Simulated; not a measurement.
**Zn_C in CaZnC2O6 (R-3), charge −2**

Aim: the structure, spin and electronic states of Zn_C in CaZnC2O6 (R-3) with charge −2. The model is a cell of 80 host atoms with 1 C taken out and 1 Zn put in.

Program: an electronic-structure code. Level of theory: plane-wave PAW DFT, PBEsol; relaxation and single points of a defect supercell at fixed charge in a uniform background. Results are calculated unless marked as measured.

## (1) Set-up

The cell holds 80 atoms: 8 Ca, 9 Zn, 15 C and 48 O. Cell: a = 11.991 Å, b = 11.991 Å, c = 11.991 Å, α = 47.3°, β = 47.3°, γ = 47.3°. It derives from CaZnC2O6 (space group R-3). Nearest the centre at fractional (0.379, 0.379, 0.879): Zn13 at 0.00 Å, O57 at 1.29 Å, O35 at 1.29 Å, O6 at 1.29 Å, Zn32 at 3.03 Å, Zn52 at 3.03 Å, Zn2 at 3.03 Å, O58 at 3.07 Å. The cell carries charge −2.

The host's dielectric constants go in as inputs: (3.38, 3.38, 2.61) for the electrons alone, (10.54, 10.54, 8.61) with the ions, from a response run on this crystal (DFPT, PBEsol) at that run's own cell.

The cell's shortest repeat is 9.6 Å.

## (2) Relaxation, PBEsol

Random displacements of about 0.05 Å break the site symmetry at the start, so that the relaxation can reach a distorted minimum if there is one. Forces are taken at one point at (¼, ¼, ¼). The cell holds 2 electrons more than the neutral one, with a uniform background that keeps it neutral on the whole.

qm2.relax/input.yaml reads:

```yaml
crystal:
  lattice:
    - [4.80970327, 2.77688344, 10.62710257]
    - [-4.80970327, 2.77688344, 10.62710257]
    - [0.0, -5.55376699, 10.62710255]
  atoms:
    - { symbol: Ca, position: [0.0, 0.0, 0.0] }
    - { symbol: Zn, position: [0.25, 0.25, 0.25] }
    - { symbol: C, position: [0.37886208, 0.37886208, 0.37886208] }
    - { symbol: C, position: [0.12113792, 0.12113792, 0.12113792] }
    - { symbol: O, position: [0.36525568, 0.01819241, 0.25096024] }
    - { symbol: O, position: [0.25096024, 0.36525568, 0.01819241] }
    - { symbol: O, position: [0.01819241, 0.25096024, 0.36525568] }
    - { symbol: O, position: [0.13474432, 0.48180759, 0.24903976] }
    - { symbol: O, position: [0.24903976, 0.13474432, 0.48180759] }
    - { symbol: O, position: [0.48180759, 0.24903976, 0.13474432] }
    - { symbol: Ca, position: [0.0, 0.0, 0.5] }
    - { symbol: Zn, position: [0.25, 0.25, 0.75] }
    - { symbol: Zn, position: [0.37886208, 0.37886208, 0.87886208] }
    - { symbol: C, position: [0.12113792, 0.12113792, 0.62113792] }
    - { symbol: O, position: [0.36525568, 0.01819241, 0.75096024] }
    - { symbol: O, position: [0.25096024, 0.36525568, 0.51819241] }
    - { symbol: O, position: [0.01819241, 0.25096024, 0.86525568] }
    - { symbol: O, position: [0.13474432, 0.48180759, 0.74903976] }
    - { symbol: O, position: [0.24903976, 0.13474432, 0.98180759] }
    - { symbol: O, position: [0.48180759, 0.24903976, 0.63474432] }
    - { symbol: Ca, position: [0.0, 0.5, 0.0] }
    - { symbol: Zn, position: [0.25, 0.75, 0.25] }
    - { symbol: C, position: [0.37886208, 0.87886208, 0.37886208] }
    - { symbol: C, position: [0.12113792, 0.62113792, 0.12113792] }
    - { symbol: O, position: [0.36525568, 0.51819241, 0.25096024] }
    - { symbol: O, position: [0.25096024, 0.86525568, 0.01819241] }
    - { symbol: O, position: [0.01819241, 0.75096024, 0.36525568] }
    - { symbol: O, position: [0.13474432, 0.98180759, 0.24903976] }
    - { symbol: O, position: [0.24903976, 0.63474432, 0.48180759] }
    - { symbol: O, position: [0.48180759, 0.74903976, 0.13474432] }
    - { symbol: Ca, position: [0.0, 0.5, 0.5] }
    - { symbol: Zn, position: [0.25, 0.75, 0.75] }
    - { symbol: C, position: [0.37886208, 0.87886208, 0.87886208] }
    - { symbol: C, position: [0.12113792, 0.62113792, 0.62113792] }
    - { symbol: O, position: [0.36525568, 0.51819241, 0.75096024] }
    - { symbol: O, position: [0.25096024, 0.86525568, 0.51819241] }
    - { symbol: O, position: [0.01819241, 0.75096024, 0.86525568] }
    - { symbol: O, position: [0.13474432, 0.98180759, 0.74903976] }
    - { symbol: O, position: [0.24903976, 0.63474432, 0.98180759] }
    - { symbol: O, position: [0.48180759, 0.74903976, 0.63474432] }
    - { symbol: Ca, position: [0.5, 0.0, 0.0] }
    - { symbol: Zn, position: [0.75, 0.25, 0.25] }
    - { symbol: C, position: [0.87886208, 0.37886208, 0.37886208] }
    - { symbol: C, position: [0.62113792, 0.12113792, 0.12113792] }
    - { symbol: O, position: [0.86525568, 0.01819241, 0.25096024] }
    - { symbol: O, position: [0.75096024, 0.36525568, 0.01819241] }
    - { symbol: O, position: [0.51819241, 0.25096024, 0.36525568] }
    - { symbol: O, position: [0.63474432, 0.48180759, 0.24903976] }
    - { symbol: O, position: [0.74903976, 0.13474432, 0.48180759] }
    - { symbol: O, position: [0.98180759, 0.24903976, 0.13474432] }
    - { symbol: Ca, position: [0.5, 0.0, 0.5] }
    - { symbol: Zn, position: [0.75, 0.25, 0.75] }
    - { symbol: C, position: [0.87886208, 0.37886208, 0.87886208] }
    - { symbol: C, position: [0.62113792, 0.12113792, 0.62113792] }
    - { symbol: O, position: [0.86525568, 0.01819241, 0.75096024] }
    - { symbol: O, position: [0.75096024, 0.36525568, 0.51819241] }
    - { symbol: O, position: [0.51819241, 0.25096024, 0.86525568] }
    - { symbol: O, position: [0.63474432, 0.48180759, 0.74903976] }
    - { symbol: O, position: [0.74903976, 0.13474432, 0.98180759] }
    - { symbol: O, position: [0.98180759, 0.24903976, 0.63474432] }
    - { symbol: Ca, position: [0.5, 0.5, 0.0] }
    - { symbol: Zn, position: [0.75, 0.75, 0.25] }
    - { symbol: C, position: [0.87886208, 0.87886208, 0.37886208] }
    - { symbol: C, position: [0.62113792, 0.62113792, 0.12113792] }
    - { symbol: O, position: [0.86525568, 0.51819241, 0.25096024] }
    - { symbol: O, position: [0.75096024, 0.86525568, 0.01819241] }
    - { symbol: O, position: [0.51819241, 0.75096024, 0.36525568] }
    - { symbol: O, position: [0.63474432, 0.98180759, 0.24903976] }
    - { symbol: O, position: [0.74903976, 0.63474432, 0.48180759] }
    - { symbol: O, position: [0.98180759, 0.74903976, 0.13474432] }
    - { symbol: Ca, position: [0.5, 0.5, 0.5] }
    - { symbol: Zn, position: [0.75, 0.75, 0.75] }
    - { symbol: C, position: [0.87886208, 0.87886208, 0.87886208] }
    - { symbol: C, position: [0.62113792, 0.62113792, 0.62113792] }
    - { symbol: O, position: [0.86525568, 0.51819241, 0.75096024] }
    - { symbol: O, position: [0.75096024, 0.86525568, 0.51819241] }
    - { symbol: O, position: [0.51819241, 0.75096024, 0.86525568] }
    - { symbol: O, position: [0.63474432, 0.98180759, 0.74903976] }
    - { symbol: O, position: [0.74903976, 0.63474432, 0.98180759] }
    - { symbol: O, position: [0.98180759, 0.74903976, 0.63474432] }
  host:
    repeats: [2, 2, 2]
    atoms:
      - { symbol: Ca, position: [0.0, 0.0, 0.0] }
      - { symbol: Zn, position: [0.5, 0.5, 0.5] }
      # ... 8 more atoms of the perfect host
total_charge: -2
basis:
  ecutwfc: 420
  xc_grid: 2
hamiltonian:
  xc: pbesol
kpoints:
  mp_grid: { grid: [1, 1, 1], shift: [0.25, 0.25, 0.25] }
scf:
  occupations: { method: fixed }
  max_iter: 80
output:
  forces: true
  charged_corrections:
    epsilon: [3.38, 3.38, 2.61]
    static_epsilon: [10.54, 10.54, 8.61]
    defect_position: [0.378862, 0.378862, 0.878862]
relax:
  f_tol: 0.02
  max_steps: 80
  random_displacement: { amplitude: 0.05, seed: 1938 }
checkpoint:
  write: "../qm2.relax.run"
  compress: false
  write_wavefunctions: true
  write_every: 100000
```

On the command line:

```bash
$ dft run input.yaml --threads 4 --pin off --max-ram 7536MiB --backend cpu --events-out ev --progress --plain --runs-dir out
```

Numbers of over 12 decimals in the logs are rounded to 6 here.

The log of the run:

```text
[... repeated set-up lines and file paths are left out, and long positions are rounded to six places ...]
Engine: dft, x86_64-unknown-linux-gnu
Pseudopotentials: kind: paw
Pseudopotential: Ca, paw, valence charge 10, recommended cutoff 420 eV (normal), Ca.paw
Pseudopotential: Zn, paw, valence charge 12, recommended cutoff 420 eV (normal), Zn.paw
Pseudopotential: C, paw, valence charge 4, recommended cutoff 420 eV (normal), C.paw
Pseudopotential: O, paw, valence charge 6, recommended cutoff 420 eV (normal), O.paw
Functional definition: PBEsol
  exchange = pbesol_x
  correlation = pbesol_c
Crystal: 80 atoms, lattice volume = 851.613 Å³
Basis set: ecut = 420 eV, 16631 PW (Γ), exchange–correlation on 162×162×162 points (8 copies of the dense FFT grid, shifted against one another)
Bands: 349, of which v1, the nominal top of the filled ones, is band 269 counted from 1 (268 counted from 0)
Symmetry: 1 space group operations
k-points: 1
Non-local potential: Ca, projectors of the file, l = 0: 3, l = 1: 2, l = 2: 2
Non-local potential: Zn, projectors of the file, l = 0: 2, l = 1: 2, l = 2: 3, l = 3: 1
Non-local potential: C, projectors of the file, l = 0: 2, l = 1: 2, l = 2: 1
Non-local potential: O, projectors of the file, l = 0: 2, l = 1: 2, l = 2: 1
PAW form: soft (Blöchl's): semilocal exchange-correlation on the pseudo side does not see the compensation charge
PAW frozen core: Ca, regenerated for the run's functional, and the local potential with it (the file was generated under x = pbe(κ = 0.804, μ = 0.219515), c = pbe(β = 0.066725))
PAW frozen core: Zn, regenerated for the run's functional, and the local potential with it (the file was generated under x = pbe(κ = 0.804, μ = 0.219515), c = pbe(β = 0.066725))
PAW frozen core: C, regenerated for the run's functional, and the local potential with it (the file was generated under x = pbe(κ = 0.804, μ = 0.219515), c = pbe(β = 0.066725))
PAW frozen core: O, regenerated for the run's functional, and the local potential with it (the file was generated under x = pbe(κ = 0.804, μ = 0.219515), c = pbe(β = 0.066725))
PAW one-centre angular grid: Ca, 110 points (default); XC on 64 Gauss nodes
PAW one-centre angular grid: Zn, 590 points (default); XC on 64 Gauss nodes
PAW one-centre angular grid: C, 110 points (default); XC on 64 Gauss nodes
PAW one-centre angular grid: O, 110 points (default); XC on 64 Gauss nodes
Initial density: superposition of atomic densities (neutral atoms scaled as one to the charged cell's electrons: chi_scale 0, normalization atom), corrected by the library's trained network
Initial wavefunctions: pseudopotential atomic-orbital guess
Functional: x = pbesol(κ = 0.804, μ = 0.123457), c = pbesol(β = 0.046)
SCF iter   1: F=—  HF=-74482.546797 eV  |F-HF|=—  |Δ(HF+E_count)|=         —  Δρ=2.70e-2  dr2=7.11e0  ethr=1.77e-3  ⟨swp⟩=4.0  Hψ=1133  notcnv=0  defer=77
preconditioner: auto → Resta (q_TF=auto, 2.527 Å⁻¹)  ε∞=4.2  [insulator: Δε(μ)=0.372 eV  Ē_g=16.149 eV  n_scr=218 (ndim 8)  ℏωp=29.1 eV  f_vac=0.033  ε∞_Penn≈4.2]
SCF iter   2: F=—  HF=-74485.412310 eV  |F-HF|=—  |Δ(HF+E_count)|=    2.87e0  Δρ=6.34e-2  dr2=5.62e1  ethr=1.32e-3  ⟨swp⟩=2.0  Hψ=558  notcnv=0  defer=74  recentre
SCF iter   3: F=—  HF=-74481.913146 eV  |F-HF|=—  |Δ(HF+E_count)|=    3.50e0  Δρ=2.08e-2  dr2=5.34e0  ethr=1.32e-3  ⟨swp⟩=2.0  Hψ=560  notcnv=0  defer=72
SCF iter   4: F=—  HF=-74481.443270 eV  |F-HF|=—  |Δ(HF+E_count)|=   4.70e-1  Δρ=2.01e-2  dr2=5.80e0  ethr=9.92e-4  ⟨swp⟩=2.0  Hψ=363  notcnv=0  defer=73
SCF iter   5: F=—  HF=-74481.328947 eV  |F-HF|=—  |Δ(HF+E_count)|=   1.14e-1  Δρ=1.25e-2  dr2=2.81e0  ethr=9.92e-4  ⟨swp⟩=1.0  Hψ=278  notcnv=0  defer=71
SCF iter   6: F=—  HF=-74481.265029 eV  |F-HF|=—  |Δ(HF+E_count)|=   6.39e-2  Δρ=3.44e-3  dr2=9.36e-2  ethr=5.23e-4  ⟨swp⟩=1.0  Hψ=278  notcnv=0  defer=71
SCF iter   7: F=—  HF=-74481.269621 eV  |F-HF|=—  |Δ(HF+E_count)|=   4.59e-3  Δρ=1.51e-2  dr2=4.08e0  ethr=1.74e-5  ⟨swp⟩=2.0  Hψ=552  notcnv=0  defer=78
SCF iter   8: F=—  HF=-74481.251026 eV  |F-HF|=—  |Δ(HF+E_count)|=   1.86e-2  Δρ=2.79e-3  dr2=9.11e-2  ethr=1.74e-5  ⟨swp⟩=2.0  Hψ=284  notcnv=0  defer=78
SCF iter   9: F=—  HF=-74481.257689 eV  |F-HF|=—  |Δ(HF+E_count)|=   6.66e-3  Δρ=9.57e-3  dr2=1.62e0  ethr=1.69e-5  ⟨swp⟩=1.0  Hψ=278  notcnv=0  defer=77  recentre
SCF iter  10: F=—  HF=-74481.282232 eV  |F-HF|=—  |Δ(HF+E_count)|=   2.45e-2  Δρ=1.62e-2  dr2=4.77e0  ethr=1.69e-5  ⟨swp⟩=3.0  Hψ=285  notcnv=0  defer=75
SCF iter  11: F=—  HF=-74481.254919 eV  |F-HF|=—  |Δ(HF+E_count)|=   2.73e-2  Δρ=9.94e-3  dr2=1.75e0  ethr=1.69e-5  ⟨swp⟩=2.0  Hψ=279  notcnv=0  defer=76
SCF iter  12: F=—  HF=-74481.249374 eV  |F-HF|=—  |Δ(HF+E_count)|=   5.54e-3  Δρ=1.93e-3  dr2=5.90e-2  ethr=1.69e-5  ⟨swp⟩=2.0  Hψ=279  notcnv=0  defer=71
SCF iter  13: F=—  HF=-74481.248837 eV  |F-HF|=—  |Δ(HF+E_count)|=   5.37e-4  Δρ=9.03e-4  dr2=1.37e-2  ethr=1.10e-5  ⟨swp⟩=1.0  Hψ=278  notcnv=0  defer=71
SCF iter  14: F=—  HF=-74481.249499 eV  |F-HF|=—  |Δ(HF+E_count)|=   6.62e-4  Δρ=4.59e-3  dr2=3.72e-1  ethr=2.55e-6  ⟨swp⟩=2.0  Hψ=279  notcnv=0  defer=71  recentre
SCF iter  15: F=—  HF=-74481.248599 eV  |F-HF|=—  |Δ(HF+E_count)|=   9.00e-4  Δρ=2.98e-4  dr2=1.40e-3  ethr=2.55e-6  ⟨swp⟩=1.0  Hψ=278  notcnv=0  defer=71
SCF iter  16: F=—  HF=-74481.249467 eV  |F-HF|=—  |Δ(HF+E_count)|=   8.68e-4  Δρ=5.40e-4  dr2=5.13e-3  ethr=2.60e-7  ⟨swp⟩=2.0  Hψ=403  notcnv=0  defer=71
SCF iter  17: F=—  HF=-74481.249488 eV  |F-HF|=—  |Δ(HF+E_count)|=   2.13e-5  Δρ=9.27e-4  dr2=1.54e-2  ethr=2.60e-7  ⟨swp⟩=1.0  Hψ=278  notcnv=0  defer=71  recentre
SCF iter  18: F=—  HF=-74481.249457 eV  |F-HF|=—  |Δ(HF+E_count)|=   3.10e-5  Δρ=3.49e-4  dr2=2.14e-3  ethr=2.60e-7  ⟨swp⟩=1.0  Hψ=278  notcnv=0  defer=71
SCF iter  19: F=-74481.249448 eV  HF=-74481.249451 eV  |F-HF|=2.98e-6  |Δ(HF+E_count)|=   6.17e-6  Δρ=1.53e-5  dr2=3.32e-6  ethr=1.86e-9  ⟨swp⟩=4.0  Hψ=1083  notcnv=0
SCF 1 converged in 19 iterations: F = -74481.249448 eV  dr2 = 3.32e-6
  greatest PAW one-centre occupation: 0.996 electrons in one spin orbital (limit 2), on the Ca atom at site 30 (counted from 0), in its partial waves of l = 0
relax step   1: F+E_penalty+E_count = -74481.24944798 eV  Δ(F+E_penalty+E_count) = +0.000e0 eV  max|allowed force component| = 5.725e1 eV/Å  Δτ_max = 0.0000 Å  (19 SCF iters, dr2 threshold 1.00e-5 eV, accepted)
[... the SCF cycles and remarks between the steps are left out from here to the last step ...]
[...]
relax step  10: F+E_penalty+E_count = -74510.56657769 eV  Δ(F+E_penalty+E_count) = -1.837e-3 eV  max|allowed force component| = 3.987e-2 eV/Å  Δτ_max = 0.0501 Å  (7 SCF iters, dr2 threshold 2.95e-6 eV, accepted)
relax step  11: F+E_penalty+E_count = -74510.57147635 eV  Δ(F+E_penalty+E_count) = -4.899e-3 eV  max|allowed force component| = 7.618e-2 eV/Å  Δτ_max = 0.0786 Å  (8 SCF iters, dr2 threshold 6.64e-7 eV, accepted)
relax step  12: F+E_penalty+E_count = -74510.58084390 eV  Δ(F+E_penalty+E_count) = -9.368e-3 eV  max|allowed force component| = 7.231e-2 eV/Å  Δτ_max = 0.0605 Å  (7 SCF iters, dr2 threshold 2.42e-6 eV, accepted)
relax step  13: F+E_penalty+E_count = -74510.59732797 eV  Δ(F+E_penalty+E_count) = -1.648e-2 eV  max|allowed force component| = 8.706e-2 eV/Å  Δτ_max = 0.0691 Å  (7 SCF iters, dr2 threshold 4.71e-6 eV, accepted)
relax step  14: F+E_penalty+E_count = -74510.62210044 eV  Δ(F+E_penalty+E_count) = -2.477e-2 eV  max|allowed force component| = 1.001e-1 eV/Å  Δτ_max = 0.0630 Å  (7 SCF iters, dr2 threshold 6.83e-6 eV, accepted)
relax step  15: F+E_penalty+E_count = -74510.65151411 eV  Δ(F+E_penalty+E_count) = -2.941e-2 eV  max|allowed force component| = 1.078e-1 eV/Å  Δτ_max = 0.0583 Å  (7 SCF iters, dr2 threshold 1.00e-5 eV, accepted)
relax step  16: F+E_penalty+E_count = -74510.68014459 eV  Δ(F+E_penalty+E_count) = -2.863e-2 eV  max|allowed force component| = 1.634e-1 eV/Å  Δτ_max = 0.0469 Å  (7 SCF iters, dr2 threshold 1.16e-5 eV, accepted)
relax step  17: F+E_penalty+E_count = -74510.70116994 eV  Δ(F+E_penalty+E_count) = -2.103e-2 eV  max|allowed force component| = 3.634e-1 eV/Å  Δτ_max = 0.1924 Å  (8 SCF iters, dr2 threshold 2.67e-5 eV, accepted)
relax step  18: F+E_penalty+E_count = -74510.72328786 eV  Δ(F+E_penalty+E_count) = -2.212e-2 eV  max|allowed force component| = 3.046e-1 eV/Å  Δτ_max = 0.1089 Å  (7 SCF iters, dr2 threshold 1.00e-4 eV, accepted)
relax step  19: F+E_penalty+E_count = -74510.74523263 eV  Δ(F+E_penalty+E_count) = -2.194e-2 eV  max|allowed force component| = 2.116e-1 eV/Å  Δτ_max = 0.0688 Å  (6 SCF iters, dr2 threshold 6.51e-5 eV, accepted)
relax step  20: F+E_penalty+E_count = -74510.75749588 eV  Δ(F+E_penalty+E_count) = -1.226e-2 eV  max|allowed force component| = 3.485e-2 eV/Å  Δτ_max = 0.0253 Å  (5 SCF iters, dr2 threshold 2.16e-5 eV, accepted)
SCF iter   1: F=—  HF=-74510.759026 eV  |F-HF|=—  |Δ(HF+E_count)|=         —  Δρ=1.01e-3  dr2=3.95e-3  ethr=5.80e-6  ⟨swp⟩=5.0  Hψ=698  notcnv=0  defer=78
SCF iter   2: F=—  HF=-74510.757774 eV  |F-HF|=—  |Δ(HF+E_count)|=   1.25e-3  Δρ=4.85e-4  dr2=8.66e-4  ethr=7.33e-7  ⟨swp⟩=2.0  Hψ=508  notcnv=0  defer=78
SCF iter   3: F=—  HF=-74510.757550 eV  |F-HF|=—  |Δ(HF+E_count)|=   2.24e-4  Δρ=1.27e-4  dr2=1.09e-4  ethr=1.61e-7  ⟨swp⟩=2.0  Hψ=521  notcnv=0  defer=78
SCF iter   4: F=—  HF=-74510.757555 eV  |F-HF|=—  |Δ(HF+E_count)|=   4.45e-6  Δρ=4.21e-5  dr2=1.26e-5  ethr=2.03e-8  ⟨swp⟩=2.0  Hψ=536  notcnv=0  defer=74
SCF iter   5: F=—  HF=-74510.758477 eV  |F-HF|=—  |Δ(HF+E_count)|=   9.22e-4  Δρ=1.49e-5  dr2=1.86e-6  ethr=2.35e-9  ⟨swp⟩=2.0  Hψ=518  notcnv=0  defer=74
SCF iter   6: F=—  HF=-74510.758477 eV  |F-HF|=—  |Δ(HF+E_count)|=   2.26e-7  Δρ=8.10e-6  dr2=4.28e-7  ethr=3.45e-10  ⟨swp⟩=2.0  Hψ=526  notcnv=0  defer=74
SCF iter   7: F=-74510.758477 eV  HF=-74510.758477 eV  |F-HF|=1.16e-10  |Δ(HF+E_count)|=   1.06e-7  Δρ=2.75e-6  dr2=6.67e-8  ethr=1.86e-11  ⟨swp⟩=4.0  Hψ=1080  notcnv=0
SCF 21 converged in 7 iterations: F = -74510.758477 eV  dr2 = 6.67e-8
relax step  21: F+E_penalty+E_count = -74510.75847668 eV  Δ(F+E_penalty+E_count) = -9.808e-4 eV  max|allowed force component| = 1.375e-2 eV/Å  Δτ_max = 0.0078 Å  (7 SCF iters, accepted)
NSCF: frozen V_eff on 1 k-points
the band table was solved once a step of the walk had ended and its energy, with any forces and stress, was formed, with the checks that follow a solve (1464 applications of the Hamiltonian). They found nothing against the state; [...]
SCF converged after 7 iterations
Free energy (F): -74510.758477 eV
Harris-Foulkes:  -74510.758477 eV  (|F-HF|=1.16e-10)
Internal energy: -74510.758477 eV  (E = F + TS)
E sigma→0 (E₀):  -74510.758477 eV
Fermi energy:    6.681089 eV
--- Per-component energies (eV) ---
  E_band       = -1791.446837
  E_kinetic    = 13219.336925
  E_local      = -41476.546338  (includes V_loc(G=0)·N_el)
  E_nonlocal   = 8866.334278
  E_hartree    = 15411.335262
  E_xc         = -6506.100761
  E_vxc        = -7194.507509  (∫ρ·V_xc dr)
  E_paw        = -31639.510342  (= ΣΔE_a)
  E_vpaw       = -6028.854013  (= ΣTr[D̂ρ^β])
  E_aug_tail   = 0.115525  (compensation charges beyond the density's cutoff)
  E_ewald      = -32395.859902
  E_core_change = 10.136876  (= ΣΔE_core)
  E_smearing   = -0.000000  (= −TS)
  E_closure    = 0.000000  (closes the sum)
  E_deformation_potential = -28.596402  (in the stress; not in F)
  Σ components = -74510.758477   (vs F -74510.758477, Δ=0.00e0)
--- Forces (eV/Å), atoms counted from 1 ---
  atom   1  Ca     0.00089987    -0.00100242     0.00039194
  atom   2  Zn    -0.00153636    -0.00126248     0.00542295
  [... 3 atoms left out ...]
  atom   6  O     -0.00315265     0.00199619    -0.00087730
  [... 3 atoms left out ...]
  atom  10  O      0.00478052    -0.00045179     0.00001458
  [... 2 atoms left out ...]
  atom  13  Zn     0.00048420    -0.00195486     0.00435977
  [... 18 atoms left out ...]
  atom  32  Zn    -0.00145249     0.00267659     0.00569909
  [... 2 atoms left out ...]
  atom  35  O      0.00294772     0.00213237    -0.00179596
  [... 3 atoms left out ...]
  atom  39  O     -0.00318687    -0.00340484     0.00027742
  [... 12 atoms left out ...]
  atom  52  Zn     0.00264757     0.00058414     0.00558454
  [... 4 atoms left out ...]
  atom  57  O      0.00057788    -0.00424383    -0.00179993
  atom  58  O     -0.00152106     0.00407978    -0.00002615
  [... 22 atoms left out ...]
  max |Σ_I F_I| component: 1.21e-5 eV/Å
--- Charged-cell corrections in eV (Makov–Payne, q = -2.000 e, ε = [10.540, 10.540, 8.610]) ---
  F (periodic)     = -74510.758477  (uncorrected; the corrections below are reported, never added to it)
  E_corr1          = +0.859934  (monopole, q²α_M/2ε̄L, of the cell on which ε is isotropic)
  F Makov-Payne    = -74509.898543  (F + E_corr1; no measured alignment; for a localised charge, not one spread in a band: unchecked)
  no potential alignment in this run, which stands beside a crystal: run the host's input off dft write-host-input, and read the two finished runs by dft place-levels (neither reads a slab, a wire or a sheet, whose cell leaves a vacuum)
--- Band table (eV) ---
  k-point 0: bands = ["-32.4896", "-32.4701", "-32.4690", "-32.4684", [... 341 left out ...] "15.6706", "15.7869", "15.8657", "15.9672"]
--- Relaxed structure (21 steps of the walk, 21 accepted, 0 SCFs on fresh bases) ---
  F+E_penalty+E_count = -74510.75847668 eV   max|allowed force component| = 1.375e-2 eV/Å
  atoms:
    - { symbol: Ca, position: [-0.001278, -0.013124, 0.011990] }
    - { symbol: Zn, position: [0.241447, 0.232909, 0.262699] }
    [... 3 atoms left out ...]
    - { symbol: O, position: [0.249157, 0.288522, 0.068108] }
    [... 3 atoms left out ...]
    - { symbol: O, position: [0.496194, 0.248967, 0.117773] }
    [... 2 atoms left out ...]
    - { symbol: Zn, position: [0.396649, 0.395511, 0.895265] }
    [... 18 atoms left out ...]
    - { symbol: Zn, position: [0.234234, 0.762743, 0.740069] }
    [... 2 atoms left out ...]
    - { symbol: O, position: [0.289720, 0.568230, 0.747735] }
    [... 3 atoms left out ...]
    - { symbol: O, position: [0.250554, 0.617433, 0.994739] }
    [... 12 atoms left out ...]
    - { symbol: Zn, position: [0.764028, 0.240103, 0.732955] }
    [... 4 atoms left out ...]
    - { symbol: O, position: [0.569472, 0.247852, 0.788484] }
    - { symbol: O, position: [0.618747, 0.494720, 0.749215] }
    [... 22 atoms left out ...]
```

Run time: 2.7 min. Hardware: 4 threads of INTEL XEON PLATINUM 8581C at 2.30GHz (Emerald Rapids), shared host; peak memory 2.1 GiB.

(Continued in part 2 of 2.)

[Logs are printed without paths, hosts, clocks, repeated set-up lines and the standing remarks that a program may print on its own settings, such as how far it seeks lower states.]

[Hosts, paths, dates, database ids (printed as entryN), source tags and the programs' standing remarks are cut or masked in the printed files.]

[A defect's name tells the site on which it was built; relaxed atoms can leave that site.]

[For some hosts the program warned that the k-mesh of the response run may be too coarse for force constants and the static dielectric constant; such warnings are not shown here.]
